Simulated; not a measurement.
## V_O (+2) in a 48-atom cell of AcClO (P4/nmm)

Aim: the structure, spin and electronic states of V_O in AcClO (P4/nmm) with charge +2. The model is a cell of 48 host atoms with 1 O taken out.

Program: an electronic-structure code. Level of theory: plane-wave PAW DFT, PBEsol and HSE06; relaxation and single points of a defect supercell at fixed charge in a uniform background. Results are calculated unless marked as measured.

Report form: the programs' logs are mostly left out.

### 1. Set-up

The cell holds 47 atoms: 16 Ac, 16 Cl and 15 O. Its edges and angles: a = 8.418 Å, b = 8.418 Å, c = 14.076 Å, α = 90.0°, β = 90.0°, γ = 90.0°. It derives from AcClO (space group P4/nmm). Nearest the centre at fractional (0.500, 0.500, 0.500): Ac25 at 2.45 Å, Ac37 at 2.45 Å, Ac44 at 2.45 Å, Ac20 at 2.45 Å, O36 at 2.98 Å, O47 at 2.98 Å, O12 at 2.98 Å, O24 at 2.98 Å. The cell carries charge +2.

As a file:

```xyz
47
Lattice="8.4178 0.0000 0.0000 0.0000 8.4178 0.0000 0.0000 0.0000 14.0759" Properties=species:S:1:pos:R:3 pbc="T T T"
Ac    0.0000    2.1044    5.7742
Ac    2.1044    0.0000    1.2638
Cl    2.1044    0.0000    4.4442
Cl    0.0000    2.1044    2.5938
O     0.0000    0.0000    0.0000
O     2.1044    2.1044    0.0000
Ac    0.0000    2.1044   12.8121
Ac    2.1044    0.0000    8.3017
Cl    2.1044    0.0000   11.4822
Cl    0.0000    2.1044    9.6317
O     0.0000    0.0000    7.0380
O     2.1044    2.1044    7.0380
Ac    0.0000    6.3133    5.7742
Ac    2.1044    4.2089    1.2638
Cl    2.1044    4.2089    4.4442
Cl    0.0000    6.3133    2.5938
O     0.0000    4.2089    0.0000
O     2.1044    6.3133    0.0000
Ac    0.0000    6.3133   12.8121
Ac    2.1044    4.2089    8.3017
Cl    2.1044    4.2089   11.4822
Cl    0.0000    6.3133    9.6317
O     0.0000    4.2089    7.0380
O     2.1044    6.3133    7.0380
Ac    4.2089    2.1044    5.7742
Ac    6.3133    0.0000    1.2638
Cl    6.3133    0.0000    4.4442
Cl    4.2089    2.1044    2.5938
O     4.2089    0.0000    0.0000
O     6.3133    2.1044    0.0000
Ac    4.2089    2.1044   12.8121
Ac    6.3133    0.0000    8.3017
Cl    6.3133    0.0000   11.4822
Cl    4.2089    2.1044    9.6317
O     4.2089    0.0000    7.0380
O     6.3133    2.1044    7.0380
Ac    4.2089    6.3133    5.7742
Ac    6.3133    4.2089    1.2638
Cl    6.3133    4.2089    4.4442
Cl    4.2089    6.3133    2.5938
O     4.2089    4.2089    0.0000
O     6.3133    6.3133    0.0000
Ac    4.2089    6.3133   12.8121
Ac    6.3133    4.2089    8.3017
Cl    6.3133    4.2089   11.4822
Cl    4.2089    6.3133    9.6317
O     6.3133    6.3133    7.0380
```

Known beforehand: the electronic dielectric constant, (4.22, 4.22, 4.09), and the static one, (15.22, 15.22, 10.58), computed on the host (DFPT, PBEsol).

The cell's shortest repeat is 8.4 Å.

### 2. Relaxation, PBEsol

Each atom starts 0.05 Å or so off its site in a random direction: a symmetric start keeps its symmetry, and would miss off-centre moves and Jahn–Teller distortions. Forces are taken at one point at (¼, ¼, ¼). The cell holds 2 electrons fewer than the neutral one, with a uniform background that keeps it neutral on the whole.

Contents of qp2.relax/input.yaml:

```yaml
crystal:
  lattice:
    - [4.20889852, 0.0, 0.0]
    - [0.0, 4.20889852, 0.0]
    - [0.0, 0.0, 7.03795424]
  atoms:
    - { symbol: Ac, position: [0.0, 0.5, 0.820434] }
    - { symbol: Ac, position: [0.5, 0.0, 0.179566] }
    - { symbol: Cl, position: [0.5, 0.0, 0.631462] }
    - { symbol: Cl, position: [0.0, 0.5, 0.368538] }
    - { symbol: O, position: [0.0, 0.0, 0.0] }
    - { symbol: O, position: [0.5, 0.5, 0.0] }
  supercell: [2, 2, 2]
  defects: [{ vacancy: 46 }]
total_charge: 2
basis:
  ecutwfc: 420
  xc_grid: 2
hamiltonian:
  xc: pbesol
  pseudopotentials:
    kind: paw
    paw: { Cl: "soft_1/Cl.paw", O: "soft_1/O.paw" }
    xc_functional: pbe
kpoints:
  mp_grid: { grid: [1, 1, 1], shift: [0.25, 0.25, 0.25] }
scf:
  occupations: { method: fixed }
  max_iter: 80
output:
  forces: true
  charged_corrections:
    epsilon: [4.22, 4.22, 4.09]
    static_epsilon: [15.22, 15.22, 10.58]
    defect_position: [0.5, 0.5, 0.5]
relax:
  f_tol: 0.02
  max_steps: 60
  random_displacement: { amplitude: 0.05, seed: 858 }
checkpoint:
  write: "../qp2.relax.run"
  compress: false
  write_wavefunctions: true
  write_every: 100000
```

Command:

```console
$ dft run input.yaml --threads 4 --pin off --max-ram 17899MiB --backend cpu --events-out ev --progress --plain --runs-dir out
```

Elapsed: 1.7 min, on 4 threads of Arm Neoverse V1, shared host; peak memory 2.7 GiB.

Step by step:

| step | energy less that of the first step (eV) | largest force component (eV/Å) |
| --- | --- | --- |
| 1 | 0.0000 | 2.6025 |
| 2 | -1.9603 | 0.4001 |
| 3 | -2.2327 | 0.2446 |
| 4 | -2.2545 | 0.0484 |
| 5 | -2.2555 | 0.0049 |

The atoms that moved most (Å, from the sites as typed, ahead of the random displacement, the mean shift of all atoms taken out):

| atom | dx | dy | dz | length |
| --- | --- | --- | --- | --- |
| Cl15 | 0.142 | -0.001 | 0.127 | 0.191 |
| Cl46 | 0.001 | -0.142 | -0.127 | 0.190 |
| Cl39 | -0.142 | 0.001 | 0.127 | 0.190 |
| Cl34 | -0.001 | 0.142 | -0.127 | 0.190 |
| Ac37 | 0.000 | 0.132 | -0.137 | 0.190 |
| Ac20 | -0.132 | 0.000 | 0.137 | 0.190 |
| Ac44 | 0.132 | 0.000 | 0.137 | 0.190 |
| Ac25 | 0.000 | -0.132 | -0.137 | 0.190 |

The largest force component ends at 0.0049 eV/Å, within the tolerance of 0.02 eV/Å. The energy fell by 2.26 eV, counted from the randomly displaced start.

Neighbours of the ideal centre at the end:

| atom | distance (Å) |
| --- | --- |
| Ac37 | 2.635 |
| Ac44 | 2.636 |
| Ac25 | 2.642 |
| Ac20 | 2.643 |
| O47 | 2.838 |
| O36 | 2.847 |
| O24 | 2.847 |
| O12 | 2.850 |

### 3. Single point

Defect states can disperse in a cell of this size, so the energy is taken again at a 2×2×2 shifted mesh, on the relaxed structure. This run also reports how far each state near the gap is spread.

The sampling is now a 2×2×2 shifted mesh.

Contents of qp2.semi/input.yaml:

```yaml
crystal:
  checkpoint: "../qp2.relax.run"
  host: checkpoint
total_charge: 2
basis:
  ecutwfc: 420
  xc_grid: 2
hamiltonian:
  xc: pbesol
  pseudopotentials:
    kind: paw
    paw: { Cl: "soft_1/Cl.paw", O: "soft_1/O.paw" }
    xc_functional: pbe
kpoints:
  mp_grid: { grid: [2, 2, 2], shift: [0.5, 0.5, 0.5] }
scf:
  occupations: { method: fixed }
  max_iter: 80
output:
  forces: true
  charged_corrections:
    epsilon: [4.22, 4.22, 4.09]
    static_epsilon: [15.22, 15.22, 10.58]
    defect_position: [0.5, 0.5, 0.5]
  eigenvalues: true
  eigenstates: { localisation: true }
  populations: true
checkpoint:
  read: "../qp2.relax.run"
  write: "../qp2.semi.run"
  compress: false
  write_wavefunctions: false
  write_every: 100000
```

Wall time 2 min (4 threads); peak memory 6.1 GiB; 7.9 min of CPU time.

Under PBEsol at a 2×2×2 shifted mesh the largest force component on this structure is 0.01 eV/Å.

States next to the filling edge at the first k-point, on the run's own zero (eigenstates.tsv). The participation number counts the atoms that a state is spread over, of 47; bands count from 0.

| spin | band | energy (eV) | occupation | participation | largest share on | share |
| --- | --- | --- | --- | --- | --- | --- |
| both | 262 | 9.304 | 2.00 | 12.4 | O41 | 0.11 |
| both | 263 | 9.323 | 2.00 | 17.1 | O41 | 0.09 |
| both | 264 | 9.419 | 2.00 | 10.8 | O6 | 0.13 |
| both | 265 | 9.422 | 2.00 | 10.8 | O17 | 0.13 |
| both | 266 | 9.557 | 2.00 | 12.3 | O41 | 0.11 |
| both | 267 | 9.618 | 2.00 | 10.3 | O17 | 0.12 |
| both | 268 | 12.227 | 0.00 | 10.9 | Ac20 | 0.14 |
| both | 269 | 14.059 | 0.00 | 27.0 | Ac44 | 0.08 |
| both | 270 | 14.121 | 0.00 | 19.1 | Ac37 | 0.11 |
| both | 271 | 14.644 | 0.00 | 23.7 | Ac44 | 0.08 |
| both | 272 | 14.702 | 0.00 | 27.4 | Ac20 | 0.06 |

Under PBEsol at the first k-point of a 2×2×2 shifted mesh, the highest filled state is spread over 10 of 47 atoms, and the lowest empty one, 2.61 eV above it, is spread over 11 of 47 atoms.

Valence electrons by atom (Löwdin), nearest atoms first, with the excess over far atoms of the same element, which can also hold differences between inequivalent host sites (the log counts sites from 0):

| atom | distance from the centre (Å) | electrons | excess |
| --- | --- | --- | --- |
| Ac37 | 2.63 | 20.447 | 0.051 |
| Ac44 | 2.64 | 20.447 | 0.051 |
| Ac25 | 2.64 | 20.447 | 0.051 |
| Ac20 | 2.64 | 20.447 | 0.051 |
| O47 | 2.84 | 6.415 | 0.037 |
| O36 | 2.85 | 6.415 | 0.037 |
| O24 | 2.85 | 6.415 | 0.037 |
| O12 | 2.85 | 6.415 | 0.037 |

### 4. Single point on the relaxed structure, HSE06

Exact exchange opens the gap and lessens the self-interaction that spreads bound carriers; this run is a single point, since a relaxation would cost many times more. This run also reports how far each state near the gap is spread.

The sampling is now one point at (¼, ¼, ¼).

Contents of qp2.hyb/input.yaml:

```yaml
crystal:
  checkpoint: "../qp2.relax.run"
  host: checkpoint
total_charge: 2
basis:
  ecutwfc: 420
  xc_grid: 2
hamiltonian:
  xc: hse06
  pseudopotentials:
    kind: paw
    paw: { Cl: "soft_1/Cl.paw", O: "soft_1/O.paw" }
kpoints:
  mp_grid: { grid: [1, 1, 1], shift: [0.25, 0.25, 0.25] }
scf:
  occupations: { method: fixed }
  max_iter: 80
output:
  forces: true
  charged_corrections:
    epsilon: [4.22, 4.22, 4.09]
    static_epsilon: [15.22, 15.22, 10.58]
    defect_position: [0.5, 0.5, 0.5]
  eigenvalues: true
  eigenstates: { localisation: true }
  populations: true
checkpoint:
  read: "../qp2.relax.run"
  write: "../qp2.hyb.run"
  compress: false
  write_wavefunctions: false
  write_every: 100000
```

Run time: 15 min. Hardware: 4 threads; peak memory 7.5 GiB.

Under HSE06 at one point at (¼, ¼, ¼) the largest force component on this structure is 0.07 eV/Å.

Under HSE06 at one point at (¼, ¼, ¼), the highest filled state is spread over 10 of 47 atoms, and the lowest empty one, 3.93 eV above it, is spread over 11 of 47 atoms.

### 5. What came out

| Property | Result |
| --- | --- |
| charge | +2 |
| total moment | none, the run has no spin polarisation |
| energy gained in the first finished relaxation of this state as set up | 2.26 eV, from the randomly displaced start |
| largest displacement from the ideal sites (PBEsol) | 0.19 Å |
| atoms nearest to the centre (PBEsol) | Ac 2.63, Ac 2.64, Ac 2.64, Ac 2.64, O 2.84, O 2.85, O 2.85, O 2.85 Å |
| highest filled state at the first k-point (PBEsol, 2×2×2 shifted mesh) | spread over 10 of 47 atoms |
| lowest empty state at the first k-point (PBEsol, 2×2×2 shifted mesh) | 2.61 eV above it, spread over 11 of 47 atoms |
| highest filled state at the first k-point (HSE06, one point at (¼, ¼, ¼)) | spread over 10 of 47 atoms |
| lowest empty state at the first k-point (HSE06, one point at (¼, ¼, ¼)) | 3.93 eV above it, spread over 11 of 47 atoms |

**Reading.** At charge +2 the cell relaxes by 2.26 eV from its start (a figure that depends in part on that start) in its first finished relaxation; after the last one (PBEsol) atoms stand up to 0.19 Å from the ideal sites; at the first k-point (PBEsol, 2×2×2 shifted mesh) the highest filled state is spread over 10 of 47 atoms and the lowest empty one lies 2.61 eV above it. The energy fell by 2.255 eV from the randomly displaced start; against the sites as typed, Cl15 ends farthest off, by 0.19 Å, once the mean shift is taken out. Keep in mind (PBEsol results): the images are only 8.4 Å apart; PBEsol makes the gap too small and tends to spread out bound carriers; spin–orbit coupling, which can matter with heavy atoms, is left out.

[Logs are printed without paths, hosts, clocks, repeated set-up lines and the standing remarks that a program may print on its own settings, such as how far it seeks lower states.]

[Hosts, paths, dates, database ids (printed as entryN), source tags and the programs' standing remarks are cut or masked in the printed files.]

[A defect's name tells the site on which it was built; relaxed atoms can leave that site.]

[For some hosts the program warned that the k-mesh of the response run may be too coarse for force constants and the static dielectric constant; such warnings are not shown here.]
